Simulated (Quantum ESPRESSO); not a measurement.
**HgTe (Coloradoite): functionals and potentials for phonons**

How much do the vibrations of HgTe (Coloradoite) move from one level of theory to another?

Calculated with Quantum ESPRESSO 7.5; DFT LDA, scalar-relativistic, plane waves, GBRV ultrasoft pseudopotentials.

The database entry behind the starting cell differs from later determinations by our own check (about 0.5 % short), so it need not match the best structure at ambient conditions.

## (1) The starting structure

It takes space group F-43m (No. 216, cubic). The conventional cell has a = 6.429 Å, b = 6.429 Å, c = 6.429 Å, α = 90.00°, β = 90.00°, γ = 90.00°. Nearest to Hg lie 4 Te at 2.78 Å. Nearest to Te lie 4 Hg at 2.78 Å. Farther neighbours and most contacts between anions are not listed.

## (2) A probe with smearing

Before anything dear is run, a loose run with smearing shows whether this is a metal and how far the cell is from rest.

probe.in

```
 &control
    calculation='scf',
    prefix='x',
    outdir='./tmp',
    pseudo_dir='./pseudo',
    tprnfor=.true.,
    tstress=.true.,
    verbosity='high',
 /
 &system
    ibrav=0,
    nat=2,
    ntyp=2,
    ecutwfc=40.0,
    ecutrho=240.0,
    occupations='smearing',
    smearing='gaussian',
    degauss=0.01,
 /
 &electrons
    conv_thr=1.0d-07,
    mixing_beta=0.7,
    electron_maxstep=100,
 /
ATOMIC_SPECIES
 Hg    200.5920  Hg.upf
 Te    127.6000  Te.upf
CELL_PARAMETERS angstrom
     0.000000000    3.214500000    3.214500000
     3.214500000    0.000000000    3.214500000
     3.214500000    3.214500000    0.000000000
ATOMIC_POSITIONS crystal
 Hg     0.000000000   0.000000000   0.000000000
 Te     0.250000000   0.250000000   0.250000000
K_POINTS automatic
 6 6 6 0 0 0
```

Launch:

```console
$ OMP_NUM_THREADS=1 mpirun -n 4 pw.x -nk 4 -in probe.in > probe.out
```

What it wrote:

```text
[banners, grids, parts of the stress and lines that vanish by symmetry left out]
Program PWSCF v.7.5
     Message from routine setup:
     using ibrav=0 with symmetry is DISCOURAGED, use correct ibrav instead
[...]
kinetic-energy cutoff     =      40.0000  Ry
     charge density cutoff     =     240.0000  Ry
     scf convergence threshold =      1.0E-07
[...]
Exchange-correlation= SLA  PZ   NOGX NOGC
                           (   1   1   0   0   0   0   0)
[...]
24 Sym. Ops. (no inversion) found
[...]
(     0          1          0      )
                  (     0          0          1      )
[...]
( -0.0000000  1.0000000  0.0000000 )
                  ( -0.0000000  0.0000000  1.0000000 )
[...]
(     1          0         -1      )
                  (     0          0         -1      )
[...]
(  0.0000000  1.0000000 -0.0000000 )
[...]
(     1         -1          0      )
                  (     0         -1          0      )
[...]
(  0.0000000 -0.0000000  1.0000000 )
                  (  0.0000000 -1.0000000  0.0000000 )
[...]
number of k points=    16  Gaussian smearing, width (Ry)=  0.0100
[...]
End of self-consistent calculation
[...]
the Fermi energy is     6.0942 ev
!    total energy              =    -134.07038267 Ry
[...]
convergence has been achieved in   7 iterations
[...]
atom    1 type  1   force =    -0.00000000    0.00000000    0.00000000
     atom    2 type  2   force =     0.00000000    0.00000000    0.00000000
[...]
Total force =     0.000000     Total SCF correction =     0.000000
[...]
total   stress  (Ry/bohr**3)                   (kbar)     P=        5.98
[...]
XML data file, charge density, pseudopotentials, collected wavefunctions

   JOB DONE.
```

Elapsed: 3.3 s, on 4 MPI ranks of Arm Neoverse V1, shared host; 13 s of CPU time.

Read from the output:

```
volume per atom   : 33.22 Å³
pressure          : 0.5980 GPa
gap on the k-mesh : 0 eV
```

No gap opens on this mesh, so smearing is kept; the start stands at 0.60 GPa.

## (3) Relaxing the cell and atoms

The relaxation runs at a cutoff a fifth above that of the response, since stress converges more slowly with the basis than frequencies do. Forces and stress are brought to rest with tight thresholds.

relax.in

```
 &control
    calculation='vc-relax',
    prefix='x',
    outdir='./tmp',
    pseudo_dir='./pseudo',
    tprnfor=.true.,
    tstress=.true.,
    forc_conv_thr=2.0d-05,
    etot_conv_thr=1.0d-07,
    nstep=40,
 /
 &system
    ibrav=0,
    nat=2,
    ntyp=2,
    ecutwfc=48,
    ecutrho=288.0,
    occupations='smearing',
    smearing='mv',
    degauss=0.02,
 /
 &electrons
    conv_thr=1.0d-11,
    mixing_beta=0.7,
    electron_maxstep=100,
 /
 &ions
 /
 &cell
    press_conv_thr=0.2,
 /
ATOMIC_SPECIES
 Hg    200.5920  Hg.upf
 Te    127.6000  Te.upf
CELL_PARAMETERS angstrom
     0.000000000    3.214500000    3.214500000
     3.214500000    0.000000000    3.214500000
     3.214500000    3.214500000    0.000000000
ATOMIC_POSITIONS crystal
 Hg     0.000000000   0.000000000   0.000000000
 Te     0.250000000   0.250000000   0.250000000
K_POINTS automatic
 10 10 10 0 0 0
```

Launch:

```console
$ OMP_NUM_THREADS=1 mpirun -n 4 pw.x -nk 4 -in relax.in > relax.out
```

What it wrote:

```text
[banners, grids, parts of the stress and lines that vanish by symmetry left out]
[banner, memory and clock lines left out]
Program PWSCF v.7.5

[...]
kinetic-energy cutoff     =      48.0000  Ry
     charge density cutoff     =     288.0000  Ry
     scf convergence threshold =      1.0E-11
[...]
energy convergence thresh.=      1.0E-07
     force convergence thresh. =      2.0E-05
     press convergence thresh. =      2.0E-01
     Exchange-correlation= SLA  PZ   NOGX NOGC
                           (   1   1   0   0   0   0   0)
[...]
24 Sym. Ops. (no inversion) found
[...]
number of k points=    47  Marzari-Vanderbilt smearing, width (Ry)=  0.0200
[...]
End of self-consistent calculation
[...]
the Fermi energy is     6.0754 ev
!    total energy              =    -134.07127892 Ry
[...]
convergence has been achieved in  10 iterations
[...]
atom    1 type  1   force =    -0.00000000    0.00000000    0.00000000
     atom    2 type  2   force =    -0.00000000   -0.00000000   -0.00000000
     Total force =     0.000000     Total SCF correction =     0.000000
[...]
total   stress  (Ry/bohr**3)                   (kbar)     P=        5.72
[...]
number of bfgs steps    =   0
[...]
CELL_PARAMETERS (angstrom)
[...]
ATOMIC_POSITIONS (crystal)
Hg               0.0000000000       -0.0000000000       -0.0000000000
Te               0.2500000000        0.2500000000        0.2500000000
[...]
New effective cutoffs (rho, wfc):  287.24   47.90
[...]
End of self-consistent calculation
[...]
the Fermi energy is     6.0345 ev
!    total energy              =    -134.07132319 Ry
[...]
convergence has been achieved in   5 iterations
[...]
atom    1 type  1   force =     0.00000000    0.00000000    0.00000000
     atom    2 type  2   force =    -0.00000000   -0.00000000   -0.00000000
     Total force =     0.000000     Total SCF correction =     0.000000
[...]
total   stress  (Ry/bohr**3)                   (kbar)     P=        4.24
[...]
number of bfgs steps    =   1
[...]
CELL_PARAMETERS (angstrom)
[...]
ATOMIC_POSITIONS (crystal)
Hg               0.0000000000       -0.0000000000        0.0000000000
Te               0.2500000000        0.2500000000        0.2500000000
[...]
New effective cutoffs (rho, wfc):  286.63   47.80
[...]
End of self-consistent calculation
[...]
the Fermi energy is     5.9897 ev
!    total energy              =    -134.07135773 Ry
[...]
convergence has been achieved in   7 iterations
[...]
atom    1 type  1   force =     0.00000000    0.00000000    0.00000000
     atom    2 type  2   force =     0.00000000    0.00000000   -0.00000000
     Total force =     0.000000     Total SCF correction =     0.000000
[...]
total   stress  (Ry/bohr**3)                   (kbar)     P=        2.65
[...]
number of bfgs steps    =   2
[...]
CELL_PARAMETERS (angstrom)
[...]
ATOMIC_POSITIONS (crystal)
[...]
New effective cutoffs (rho, wfc):  285.71   47.65
[...]
End of self-consistent calculation
[...]
the Fermi energy is     5.9228 ev
!    total energy              =    -134.07138106 Ry
[...]
convergence has been achieved in   8 iterations
[...]
atom    1 type  1   force =     0.00000000    0.00000000   -0.00000000
     atom    2 type  2   force =    -0.00000000   -0.00000000    0.00000000
     Total force =     0.000000     Total SCF correction =     0.000000
[...]
total   stress  (Ry/bohr**3)                   (kbar)     P=        0.32
[...]
number of bfgs steps    =   3
[...]
CELL_PARAMETERS (angstrom)
[...]
ATOMIC_POSITIONS (crystal)
[...]
New effective cutoffs (rho, wfc):  285.59   47.63
[...]
End of self-consistent calculation
[...]
the Fermi energy is     5.9137 ev
!    total energy              =    -134.07138139 Ry
[...]
convergence has been achieved in   6 iterations
[...]
atom    1 type  1   force =     0.00000000    0.00000000    0.00000000
     atom    2 type  2   force =     0.00000000    0.00000000   -0.00000000
     Total force =     0.000000     Total SCF correction =     0.000000
[...]
total   stress  (Ry/bohr**3)                   (kbar)     P=        0.00
[...]
number of bfgs steps    =   4
[...]
small trust_radius: resetting bfgs history
[...]
CELL_PARAMETERS (angstrom)
[...]
ATOMIC_POSITIONS (crystal)
[...]
New effective cutoffs (rho, wfc):  285.59   47.63
[...]
End of self-consistent calculation
[...]
the Fermi energy is     5.9137 ev
!    total energy              =    -134.07138139 Ry
[...]
convergence has been achieved in   3 iterations
[...]
atom    1 type  1   force =     0.00000000    0.00000000    0.00000000
     atom    2 type  2   force =     0.00000000   -0.00000000   -0.00000000
     Total force =     0.000000     Total SCF correction =     0.000000
[...]
total   stress  (Ry/bohr**3)                   (kbar)     P=        0.00
[...]
bfgs converged in   6 scf cycles and   5 bfgs steps
[...]
End of BFGS Geometry Optimization
     Final enthalpy           =    -134.0713813916 Ry
     File ./tmp/x.bfgs deleted, as requested
[...]
CELL_PARAMETERS (angstrom)
[...]
ATOMIC_POSITIONS (crystal)
Hg              -0.0000000000       -0.0000000000        0.0000000000
Te               0.2500000000        0.2500000000        0.2500000000
[...]
Final scf calculation at the relaxed structure.
[...]
kinetic-energy cutoff     =      48.0000  Ry
     charge density cutoff     =     288.0000  Ry
     scf convergence threshold =      1.0E-13
[...]
press convergence thresh. =      2.0E-01
     Exchange-correlation= SLA  PZ   NOGX NOGC
                           (   1   1   0   0   0   0   0)
[...]
24 Sym. Ops. (no inversion) found
[...]
number of k points=    47  Marzari-Vanderbilt smearing, width (Ry)=  0.0200
[...]
c_bands:  1 eigenvalues not converged
[...]
End of self-consistent calculation
[...]
the Fermi energy is     5.9137 ev
!    total energy              =    -134.07138623 Ry
[...]
convergence has been achieved in  13 iterations
[...]
atom    1 type  1   force =     0.00000000   -0.00000000    0.00000000
     atom    2 type  2   force =    -0.00000000    0.00000000   -0.00000000
     Total force =     0.000000     Total SCF correction =     0.000000
[...]
total   stress  (Ry/bohr**3)                   (kbar)     P=       -0.02
[...]
XML data file, charge density, pseudopotentials, collected wavefunctions
```

The job ended after 49 s (4 MPI ranks; 3.3 min of CPU time).

The steps of the relaxation:

```csv
step,energy less that of the first step (eV),largest force (eV/Å),pressure (GPa),volume (Å³)
1,0.0000,0.0000,0.57,66.43
2,-0.0006,0.0000,0.42,66.62
3,-0.0011,0.0000,0.27,66.84
4,-0.0014,0.0000,0.03,67.16
5,-0.0014,0.0000,0.00,67.20
6,-0.0014,0.0000,0.00,67.20
7,-0.0015,0.0000,0.00,67.20
```

| conventional cell, symmetrised | before | after | change |
| --- | --- | --- | --- |
| a (Å) | 6.429 | 6.454 | +0.4 % |
| b (Å) | 6.429 | 6.454 | +0.4 % |
| c (Å) | 6.429 | 6.454 | +0.4 % |
| volume (Å³/atom) | 33.22 | 33.60 | +1.2 % |

The relaxed structure:

```
Hg Te
1.0
     0.00000    3.22692    3.22692
     3.22692    0.00000    3.22692
     3.22692    3.22692    0.00000
Hg Te
1 1
Direct
  0.00000 0.00000 0.00000
  0.25000 0.25000 0.25000
```

The last row of the table of steps is pw.x's closing run on a basis chosen anew for the final cell, so its energy can jump.

Read from the output:

```yaml
volume_per_atom: 33.60 Å³
pressure: -0.002 GPa
```

The volume changes by +1.2 % from the cell with which this run began.

## (4) Ground state

The response is built on this ground state, so it is converged far tighter than an energy would need. Smearing stays on, as the first look found no gap above 0.3 eV.

scf.in

```
 &control
    calculation='scf',
    prefix='x',
    outdir='./tmp',
    pseudo_dir='./pseudo',
    tprnfor=.true.,
    tstress=.true.,
 /
 &system
    ibrav=0,
    nat=2,
    ntyp=2,
    ecutwfc=40.0,
    ecutrho=240.0,
    occupations='smearing',
    smearing='mv',
    degauss=0.02,
 /
 &electrons
    conv_thr=1.0d-12,
    mixing_beta=0.7,
    electron_maxstep=100,
 /
ATOMIC_SPECIES
 Hg    200.5920  Hg.upf
 Te    127.6000  Te.upf
CELL_PARAMETERS angstrom
     0.000000000    3.226923337    3.226923337
     3.226923337    0.000000000    3.226923337
     3.226923337    3.226923337    0.000000000
ATOMIC_POSITIONS crystal
 Hg     0.000000000   0.000000000   0.000000000
 Te     0.250000000   0.250000000   0.250000000
K_POINTS automatic
 10 10 10 0 0 0
```

Launch:

```console
$ OMP_NUM_THREADS=1 mpirun -n 4 pw.x -nk 4 -in scf.in > scf.out
```

What it wrote:

```text
[banners, grids, parts of the stress and lines that vanish by symmetry left out]
[banner, memory and clock lines left out]
Program PWSCF v.7.5

[...]
kinetic-energy cutoff     =      40.0000  Ry
     charge density cutoff     =     240.0000  Ry
     scf convergence threshold =      1.0E-12
[...]
Exchange-correlation= SLA  PZ   NOGX NOGC
                           (   1   1   0   0   0   0   0)
[...]
24 Sym. Ops. (no inversion) found
[...]
number of k points=    47  Marzari-Vanderbilt smearing, width (Ry)=  0.0200
[...]
End of self-consistent calculation
[...]
the Fermi energy is     5.9137 ev
!    total energy              =    -134.07134989 Ry
[...]
convergence has been achieved in  12 iterations
[...]
atom    1 type  1   force =    -0.00000000   -0.00000000   -0.00000000
     atom    2 type  2   force =     0.00000000    0.00000000    0.00000000
     Total force =     0.000000     Total SCF correction =     0.000000
[...]
total   stress  (Ry/bohr**3)                   (kbar)     P=        0.10
[...]
XML data file, charge density, pseudopotentials, collected wavefunctions
```

Run time: 9.6 s. Hardware: 4 MPI ranks.

Numbers from this step:

```yaml
pressure: 0.01 GPa
```

The cell stands at 0.01 GPa, close enough for phonons.

(Part 1 of 4 ends here.)

[Host names and launcher messages were left out of these logs when they were recorded.]

[Logs are printed without paths, hosts, clocks, repeated set-up lines and the standing remarks that a program may print on its own settings, such as how far it seeks lower states.]

[Hosts, paths, dates, database ids (printed as entryN), source tags and the programs' standing remarks are cut or masked in the printed files.]
